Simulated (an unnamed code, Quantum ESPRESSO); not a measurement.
# MgTe (F-43m): what goes wrong in a phonon run, part 2 of 2

What do faulty inputs do to a phonon run on MgTe (F-43m)?

Quantum ESPRESSO 7.5; DFT PBE, scalar-relativistic, plane waves, SSSP efficiency pseudopotentials.

So far. Step 2 (Ground state): The cell stands at 0 GPa, close enough for phonons.

### Step 3. Phonons on a q mesh (continued)

Frequencies (cm⁻¹) at each irreducible wavevector; negative means imaginary. Frequencies by wavevector:

```tsv
q (fractions)	star	mode 1	mode 2	mode 3	mode 4	mode 5	mode 6
0 0 0	1	-0.91	-0.91	-0.91	231.5	231.5	231.5
0 0 -0.5	4	39.73	39.73	115.2	226.2	226.2	260.3
0 -0.5 -0.5	3	55.34	55.34	117.2	216.9	216.9	275.2
```

Born charge (rows field, columns displacement), before the sum rule (e), principal values of the symmetric part by kind of site:

```tsv
atom	atoms with these values	low	middle	high	mean
Mg1	1	1.93	1.93	1.93	1.93
Te2	1	-1.97	-1.97	-1.97	-1.97
```

In full for Mg1:

```
1.93 0.00 0.00
0.00 1.93 0.00
0.00 0.00 1.93
```

High-frequency dielectric tensor:

```
5.65 0.00 0.00
0.00 5.65 0.00
0.00 0.00 5.65
```

The acoustic modes at Γ come out as far as 0.9 cm⁻¹ from zero, where they should vanish, a small numerical error; the Born charges miss their sum rule by 0.042 e, which is fair.

### Step 4. Self-consistent run for the response: a cutoff typed in eV

A fault is put into the input on purpose.

Input file scf.in:

```
&control
   calculation = 'scf'
   prefix = 'x'
   outdir = './tmp'
   pseudo_dir = './pseudo'
   tprnfor = .true.
   tstress = .true.
/
&system
   ibrav = 0
   nat = 2
   ntyp = 2
   ecutwfc = 816
   ecutrho = 6528.0
   occupations = 'fixed'
   nbnd = 6
/
&electrons
   conv_thr = 1.0d-10
   mixing_beta = 0.7
   electron_maxstep = 60
/
ATOMIC_SPECIES
 Mg     24.3050  Mg.upf
 Te    127.6000  Te.upf
CELL_PARAMETERS angstrom
    -3.252391021    0.000000000    3.252391021
     0.000000000    3.252391021    3.252391021
    -3.252391021    3.252391021    0.000000000
ATOMIC_POSITIONS crystal
 Mg     0.000000000   0.000000000   0.000000000
 Te     0.750000000   0.750000000   0.750000000
K_POINTS automatic
 6 6 6 0 0 0
```

Command:

```
$ OMP_NUM_THREADS=1 mpirun -n 4 pw.x -nk 4 -in scf.in > scf.out
```

Output:

```text
[banners, grids, parts of the stress and lines that vanish by symmetry left out]
[banner, memory and clock lines left out]
Program PWSCF v.7.5

     file Mg.upf: wavefunction(s)  3S renormalized
     Message from routine setup:
     using ibrav=0 with symmetry is DISCOURAGED, use correct ibrav instead

     G-vector sticks info

     bravais-lattice index     =            0
     lattice parameter (alat)  =       8.6919  a.u.
     unit-cell volume          =     464.3387 (a.u.)^3
     number of atoms/cell      =            2
     number of atomic types    =            2
     number of electrons       =         8.00
     number of Kohn-Sham states=            6
     kinetic-energy cutoff     =     816.0000  Ry
     charge density cutoff     =    6528.0000  Ry
     scf convergence threshold =      1.0E-10
     mixing beta               =       0.7000
     number of iterations used =            8  plain     mixing
     Exchange-correlation= SLA  PW   PBE  PBE
                           (   1   4   3   4   0   0   0)

     celldm(1)=   8.691938  celldm(2)=   0.000000  celldm(3)=   0.000000
     celldm(4)=   0.000000  celldm(5)=   0.000000  celldm(6)=   0.000000

     crystal axes: (cart. coord. in units of alat)
               a(1) = (  -0.707107   0.000000   0.707107 )
               a(2) = (   0.000000   0.707107   0.707107 )
               a(3) = (  -0.707107   0.707107   0.000000 )

     reciprocal axes: (cart. coord. in units 2 pi/alat)
               b(1) = ( -0.707107 -0.707107  0.707107 )
               b(2) = (  0.707107  0.707107  0.707107 )
               b(3) = ( -0.707107  0.707107 -0.707107 )

     PseudoPot. # 1 for Mg read from file:
     ./pseudo/Mg.upf
     Pseudo is Projector augmented-wave + core cor, Zval =  2.0
     Shape of augmentation charge: PSQ

     PseudoPot. # 2 for Te read from file:
     ./pseudo/Te.upf
     Pseudo is Ultrasoft + core correction, Zval =  6.0

     atomic species   valence    mass     pseudopotential
     Mg                2.00    24.30500     Mg( 1.00)
     Te                6.00   127.60000     Te( 1.00)

     24 Sym. Ops. (no inversion) found

   Cartesian axes

     site n.     atom                  positions (alat units)
         1        Mg     tau(   1) = (   0.0000000   0.0000000   0.0000000  )
         2        Te     tau(   2) = (  -1.0606602   1.0606602   1.0606602  )

     number of k points=    16
                       cart. coord. in units 2pi/alat
        k(    1) = (   0.0000000   0.0000000   0.0000000), wk =   0.0092593
        k(    2) = (  -0.1178511   0.1178511  -0.1178511), wk =   0.0740741
        k(    3) = (  -0.2357023   0.2357023  -0.2357023), wk =   0.0740741
        [... further k-points left out ...]

     Dense  grid:  4135479 G-vectors     FFT dimensions: ( 225, 225, 225)

     Smooth grid:  1462047 G-vectors     FFT dimensions: ( 160, 160, 160)

     Check: negative core charge=   -0.000298

     Initial potential from superposition of free atoms

     starting charge       7.9989, renormalised to       8.0000

     negative rho (up, down):  7.470E-02 0.000E+00
```

The run ended with an error.

The fault: a cutoff typed in eV.

pw.x reads Rydberg, so the basis is 13.6 times higher in energy and about 50 times larger than meant.

### Step 5. Response at one wavevector: a misspelt key

A fault is put into the input on purpose.

It starts from a fresh copy of the ground state of step 2.

Input file ph.in:

```
phonons
&inputph
   prefix = 'x'
   outdir = './tmp'
   fildyn = 'b.dyn'
   tr2_ph = 1.0d-18
   tr2ph = 1.0d-14
/
-0.707106781187 0.000000000000 0.000000000000
```

Command:

```
$ OMP_NUM_THREADS=1 mpirun -n 4 ph.x -nk 4 -in ph.in > ph.out
```

Output:

```text
[banner, memory and clock lines left out]
Program PHONON v.7.5

 %%%%%%%%%%%%%%%%%%%%%%%%%%%%%%%%%%%%%%%%%%%%%%%%%%%%%%%%%%%%%%%%%%%%%%%%%%%%%%
     Error in routine  read_namelists (1):
      bad line in namelist &inputph: "   tr2ph = 1.0d-14" (error could be in the previous line)
 %%%%%%%%%%%%%%%%%%%%%%%%%%%%%%%%%%%%%%%%%%%%%%%%%%%%%%%%%%%%%%%%%%%%%%%%%%%%%%

     stopping ...
```

The program refused the input: “Error in routine read_namelists (1): bad line in namelist &inputph: " tr2ph = 1.0d-14" (error could be in the previous line)”.

The fault: a misspelt key.

The parser knows a fixed set of names; the spelling has to be mended.

### Step 6. Results

* A cutoff typed in eV (pw.x): stopped with an error
* A misspelt key (ph.x): refused: Error in routine read_namelists (1): bad line in namelist &inputph: " tr2ph = 1.0d-14" (error could be in the previous line)

What this shows: An error message ends the chain for a misspelt key. With a cutoff typed in eV the run ends without a converged result.

[Host names and launcher messages were left out of these logs when they were recorded.]

[Logs are printed without paths, hosts, clocks, repeated set-up lines and the standing remarks that a program may print on its own settings, such as how far it seeks lower states.]

[Hosts, paths, dates, database ids (printed as entryN), source tags and the programs' standing remarks are cut or masked in the printed files.]
